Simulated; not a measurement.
# BN (P6_3/mmc): band gap by G0W0 on PBE

Aim: the quasiparticle gap of BN (P6_3/mmc), starting from PBE.

Program: an electronic-structure code. Level of theory: PBE, then G0W0 on it, plane waves, PAW. Results are calculated unless marked as measured.

**The experiments to reproduce.**

- Gap 5.98 eV: direct gap suggested from cathodoluminescence and absorption; cathodoluminescence and optical absorption; bulk crystal (high-quality single crystal, earlier work) (quoted in “Near band gap photoluminescence properties of hexagonal boron nitride”, 2008, arxiv:0804.2760).

## (1) Starting point

It takes space group P6_3/mmc (No. 194, hexagonal). The conventional cell has a = 2.504 Å, b = 2.504 Å, c = 6.661 Å, α = 90.00°, β = 90.00°, γ = 120.00°. Nearest to B lie 3 N at 1.45 Å. N has 3 B at 1.45 Å nearest. Farther neighbours and most contacts between anions are not listed.

The cell and positions come from the Crystallography Open Database and are kept as given unless a step says otherwise.

## (2) The PBE band structure

Levels along a band path and on the mesh show where this functional puts the band edges.

This step: DFT, PBE, plane waves, PAW; PAW set soft_1.

File input.yaml:

```yaml
crystal:
  lattice:
    - [2.50399, 0.0, 0.0]
    - [-1.251995, 2.1685189508, 0.0]
    - [0.0, 0.0, 6.6612]
  atoms:
    - { symbol: B, position: [0.3333333333, 0.6666666667, 0.25] }
    - { symbol: B, position: [0.6666666667, 0.3333333333, 0.75] }
    - { symbol: "N", position: [0.3333333333, 0.6666666667, 0.75] }
    - { symbol: "N", position: [0.6666666667, 0.3333333333, 0.25] }
kpoints:
  mp_grid: { grid: [12, 12, 4] }
  band_path:
    path:
      - [[0.0, 0.0, 0.0], [0.5, 0.0, 0.0], [0.33333333, 0.33333333, 0.0], [0.0, 0.0, 0.0], [0.0, 0.0, 0.5], [0.5, 0.0, 0.5], [0.33333333, 0.33333333, 0.5], [0.0, 0.0, 0.5]]
      - [[0.5, 0.0, 0.5], [0.5, 0.0, 0.0]]
      - [[0.33333333, 0.33333333, 0.5], [0.33333333, 0.33333333, 0.0]]
    npoints: 10
hamiltonian:
  xc: pbe
  pseudopotentials: { kind: paw, paw: { folder: soft_1 } }
scf:
  occupations: { method: fermi_dirac, width: 0.02 }
  n_extra_bands: 5
output:
  eigenvalues: true
  write_density: true
  write_potential: true
  elf: true
  volumetric_format: npy
```

The run is started by

```bash
> dft run input.yaml --threads 3 --pin off --max-ram 92160MiB --backend cuda --events-out ev --progress --plain --runs-dir out --devices 1 --max-vram 13GiB
```

Numbers of over 12 decimals in the logs are rounded to 6 here.

The program printed:

```text
scf.n_extra_bands = 5 over 8 filled bands (N_el = 16.0): the run solves 13 bands
GPUs: using 1 of 1 available (devices: 1).
Engine: dft, x86_64-unknown-linux-gnu
Pseudopotentials: kind: paw
Pseudopotential: B, paw, valence charge 3, recommended cutoff 420 eV (normal), soft_1/B.paw
Pseudopotential: N, paw, valence charge 5, recommended cutoff 420 eV (normal), soft_1/N.paw
Functional definition: PBE
  parameter kappa = 0.804
  parameter beta = 0.066725
  exchange = pbe_x(kappa = kappa, mu = beta*pi^2/3)
  correlation = pbe_c(beta = beta)
device memory: the entry about to start is reckoned to put 1.2 GiB on a device that reports 37.7 GiB free (of which the cap on the GPU budget leaves the run 13.0 GiB)
GPU FFT provider: cuFFT
GPU libraries: cuBLAS 13.8.2, cuFFT 12.4.0, cuSOLVER 12.3.4
Crystal: 4 atoms, lattice volume = 36.170 Å³
Basis set: ecut = 420 eV, 713 PW (Γ)
Bands: 13, of which v1, the nominal top of the filled ones, is band 8 counted from 1 (7 counted from 0)
Symmetry: 24 space group operations
Space group: P63/mmc (ITA 194), of the structure as read, at distance tolerance 3.3e-5 Å
k-points: 57 of 576
Non-local potential: B, projectors of the file, l = 0: 2, l = 1: 2, l = 2: 1
Non-local potential: N, projectors of the file, l = 0: 2, l = 1: 2, l = 2: 1
PAW form: soft (Blöchl's): semilocal exchange-correlation on the pseudo side does not see the compensation charge
PAW one-centre angular grid: B, 110 points (default); XC on 64 Gauss nodes
PAW one-centre angular grid: N, 110 points (default); XC on 64 Gauss nodes
Initial density: superposition of atomic densities (chi_scale 0.1, normalization cell, long waves kept (reshape's long-wave potential 0.01 eV rms))
Initial wavefunctions: pseudopotential atomic-orbital guess
GPU buffer pool allocated for 14580 grid points (all kernels)
GPU transforms: local potential and band sums: pruned to the plane-wave sphere, on 18×18×45
Functional: x = pbe(κ = 0.804, μ = 0.219515), c = pbe(β = 0.066725)
SCF iter   1: F=—  HF=-1087.496855 eV  |F-HF|=—  |Δ(HF+E_count)|=         —  Δρ=1.46e-1  dr2=7.60e0  ethr=3.10e-3  ⟨swp⟩=5.2  Hψ=4327  notcnv=0
preconditioner: auto → none  [insulator: Δε(μ)=5.807 eV  Ē_g=17.757 eV  σ=0.020 eV  W_gap=1.00  n_scr=4 (ndim 8)  ℏωp=24.7 eV  f_vac=0.000  D(μ)=0.00/eV (n_scr^D=0)  ε∞_Penn≈2.9]
SCF iter   2: F=—  HF=-1084.992064 eV  |F-HF|=—  |Δ(HF+E_count)|=    2.50e0  Δρ=4.83e-2  dr2=6.28e-1  ethr=3.10e-3  ⟨swp⟩=3.0  Hψ=2045  notcnv=0  defer=57
SCF iter   3: F=—  HF=-1084.820891 eV  |F-HF|=—  |Δ(HF+E_count)|=   1.71e-1  Δρ=1.19e-2  dr2=2.34e-2  ethr=3.10e-3  ⟨swp⟩=3.0  Hψ=1847  notcnv=0  defer=57
SCF iter   4: F=—  HF=-1084.823279 eV  |F-HF|=—  |Δ(HF+E_count)|=   2.39e-3  Δρ=1.40e-3  dr2=3.67e-4  ethr=1.46e-4  ⟨swp⟩=2.9  Hψ=1318  notcnv=0  defer=57
SCF iter   5: F=—  HF=-1084.823514 eV  |F-HF|=—  |Δ(HF+E_count)|=   2.36e-4  Δρ=9.20e-5  dr2=1.47e-6  ethr=2.29e-6  ⟨swp⟩=2.7  Hψ=1277  notcnv=0  defer=57
SCF iter   6: F=—  HF=-1084.823524 eV  |F-HF|=—  |Δ(HF+E_count)|=   9.65e-6  Δρ=8.03e-6  dr2=1.65e-8  ethr=6.25e-10  ⟨swp⟩=8.5  Hψ=4141  notcnv=0
SCF iter   7: F=-1084.823524 eV  HF=-1084.823524 eV  |F-HF|=1.41e-11  |Δ(HF+E_count)|=   3.78e-8  Δρ=8.18e-7  dr2=1.69e-10  ethr=1.03e-10  ⟨swp⟩=1.7  Hψ=2896  notcnv=0
SCF 1 converged in 7 iterations: F = -1084.823524 eV  dr2 = 1.69e-10
  greatest PAW one-centre occupation: 0.800 electrons in one spin orbital (limit 2), on the N atom at site 2 (counted from 0), in its partial waves of l = 0
device memory: the entry about to start is reckoned to put 1.1 GiB on a device that reports 37.7 GiB free (of which the cap on the GPU budget leaves the run 13.0 GiB)
NSCF: frozen V_eff on 93 k-points, pencils in batches of 32, up to order 60
SCF converged after 7 iterations
Free energy (F): -1084.823524 eV
Harris-Foulkes:  -1084.823524 eV  (|F-HF|=1.41e-11)
Internal energy: -1084.823524 eV  (E = F + TS)
E sigma→0 (E₀):  -1084.823524 eV
Fermi energy:    6.860827 eV
--- Per-component energies (eV) ---
  E_band       = -38.581788
  E_kinetic    = 362.966065
  E_local      = -662.849217  (includes V_loc(G=0)·N_el)
  E_nonlocal   = 86.213878
  E_hartree    = 224.822307
  E_xc         = -184.030332
  E_vxc        = -226.981986  (∫ρ·V_xc dr)
  E_paw        = -414.072846  (= ΣΔE_a)
  E_vpaw       = -47.576697  (= ΣTr[D̂ρ^β])
  E_aug_tail   = 0.001845  (compensation charges beyond the density's cutoff)
  E_ewald      = -497.875223
  E_smearing   = -0.000000  (= −TS)
  E_closure    = 0.000000  (closes the sum)
  Σ components = -1084.823524   (vs F -1084.823524, Δ=0.00e0)
--- Band table (eV; the first three rows and the last of 57) ---
  k-point 0: bands = [... 4 lower, 3.3767, 3.3767, 3.4120, 3.4120, 9.9480, 14.9865, 16.2800, 16.2800, ... 1 higher]
  k-point 1: bands = [... 4 lower, 3.3820, 3.3820, 3.4072, 3.4072, 10.6407, 14.0875, 16.2974, 16.2974, ... 1 higher]
  k-point 2: bands = [... 4 lower, 3.3945, 3.3945, 3.3945, 3.3945, 12.2947, 12.2947, 16.3395, 16.3395, ... 1 higher]
  k-point 56: bands = [... 4 lower, -2.4429, -2.4429, 4.7044, 4.7044, 9.3476, 9.3476, 16.7263, 16.7263, ... 1 higher]
```

The job ended after 8.5 s (1 × NVIDIA H100 80GB HBM3 (shared by 6 runs) with 3 threads of AMD EPYC 7R13 (Zen 3), shared host; peak memory 0.87 GiB).

This step gave:

| Item | Value |
| --- | --- |
| filled bands | 8 |
| gap | 4.244 eV |
| valence top at | k = (0.300, 0.300, 0.000) |
| conduction bottom at | M |
| least direct gap | 4.643 eV |

Over mesh and path the gap is 4.244 eV, from k = (0.300, 0.300, 0.000) to k = (0.500, 0.000, 0.000). The least direct gap found is 4.643 eV, at k = (0.333, 0.333, 0.500). On the 12×12×4 mesh alone the same run gives 4.285 eV, so that mesh misses an edge of PBE: 4.285 − 4.244 = +0.041 eV.

Electronic bands along the path, in eV, zero at the top of the highest nominally filled band; v1 is the highest filled band, c1 the lowest empty one:

```tsv
point	v4	v3	v2	v1	c1	c2	c3	c4
Γ	-1.37	-1.37	-1.33	-1.33	5.20	10.24	11.53	11.53
halfway	-4.60	-3.00	-2.94	-2.71	7.04	8.74	9.27	10.55
M	-4.18	-4.12	-1.47	-0.48	4.24	5.59	9.49	9.92
halfway	-5.54	-5.46	-1.03	-0.21	4.48	5.42	11.20	11.97
K	-7.18	-7.18	-0.12	-0.12	4.81	4.81	10.76	13.19
halfway	-4.08	-3.96	-3.91	-2.26	7.72	8.35	8.40	12.19
Γ	-1.37	-1.37	-1.33	-1.33	5.20	10.24	11.53	11.53
halfway	-1.36	-1.36	-1.34	-1.34	5.90	9.34	11.55	11.55
A	-1.35	-1.35	-1.35	-1.35	7.55	7.55	11.59	11.59
halfway	-3.73	-3.73	-2.97	-2.97	8.15	8.15	10.26	10.26
L	-4.15	-4.15	-0.96	-0.96	4.70	4.70	9.88	9.88
halfway	-5.50	-5.50	-0.59	-0.59	4.75	4.75	11.87	11.87
H	-7.19	-7.19	-0.04	-0.04	4.60	4.60	11.98	11.98
halfway	-3.94	-3.94	-3.23	-3.23	7.93	7.93	10.79	10.79
A	-1.35	-1.35	-1.35	-1.35	7.55	7.55	11.59	11.59
jump to L	-4.15	-4.15	-0.96	-0.96	4.70	4.70	9.88	9.88
halfway	-4.18	-4.13	-1.32	-0.61	4.33	5.28	9.66	9.93
M	-4.18	-4.12	-1.47	-0.48	4.24	5.59	9.49	9.92
jump to H	-7.19	-7.19	-0.04	-0.04	4.60	4.60	11.98	11.98
halfway	-7.18	-7.18	-0.08	-0.08	4.71	4.71	11.08	13.24
K	-7.18	-7.18	-0.12	-0.12	4.81	4.81	10.76	13.19
```

Electrostatic potential energy in the ac plane at fractional y = 0.333, with atoms of B and N within 0.2 Å of it. With pseudopotentials it is smooth inside the atoms' cores, unlike the true potential.

Ten even steps from '0' (-37 eV) to '9' (10 eV), each cell a mean:
```
9999999999999
9999999999999
9999998888889
8999887544568
8877874100136
7766762000015
7777763000026
8888886432367
9999998777788
9999999999999
9999999999999
9999999999999
9999999999999
9999999999999
9999999998999
8888887644578
8777874100036
7766752000014
7777763000025
8888887433468
9999999888899
9999999999999
9999999999999
9999999999999
```
Columns run along a (2.5 Å; values clipped at the 3rd and 97th percentile), rows up along c (6.7 Å). Atoms in or near the plane, at fractional coordinates: B at (0.67, 0.75), N at (0.67, 0.25).

ELF in the ac plane at fractional y = 0.333, with atoms of B and N within 0.2 Å of it. It is the smooth field of the valence electrons, not physical close to the nuclei.

Ten even steps from '0' (0.00) to '9' (0.83), each cell a mean:
```
0000000000000
2222222211122
5555554333345
7777776422357
8878887300168
9888997200169
9878887300168
7777776421367
6655655433345
3333333222223
0111100000000
0000000000000
0000001122111
2111234566553
5322468888887
7434689999999
8534899855799
9635899510489
9634899733599
7534799988999
6323578999987
3111246677765
0000012233221
0000000000000
```
Columns run along a (2.5 Å), rows up along c (6.7 Å). Atoms in or near the plane, at fractional coordinates: B at (0.67, 0.75), N at (0.67, 0.25).

(Continued in part 2 of 2.)

[Paths, hosts, dates, memory and timing lines, banners, echoed tables and standing remarks are left out of the program output.]

[Logs are printed without paths, hosts, clocks, repeated set-up lines and the standing remarks that a program may print on its own settings, such as how far it seeks lower states.]

[Runs of the session that timed out or met a known fault of the program may be left out.]

[Cells called generated may have been cut or substituted from an entry of the Crystallography Open Database or the Materials Project.]

[Hosts, paths, dates, database ids (printed as entryN), source tags and the programs' standing remarks are cut or masked in the printed files.]

[Where an RPA ε∞ is given, it is that of the G0W0 mesh and is not shown converged in it. Names of k-points follow the symmetry that the program found, which can be lower than the space group named. Band edges on a path are those of the sampled points; other points can move an edge, and change direct to indirect where valleys lie close.]

[Hybrid gaps are those of their k-mesh and are not shown converged in it.]
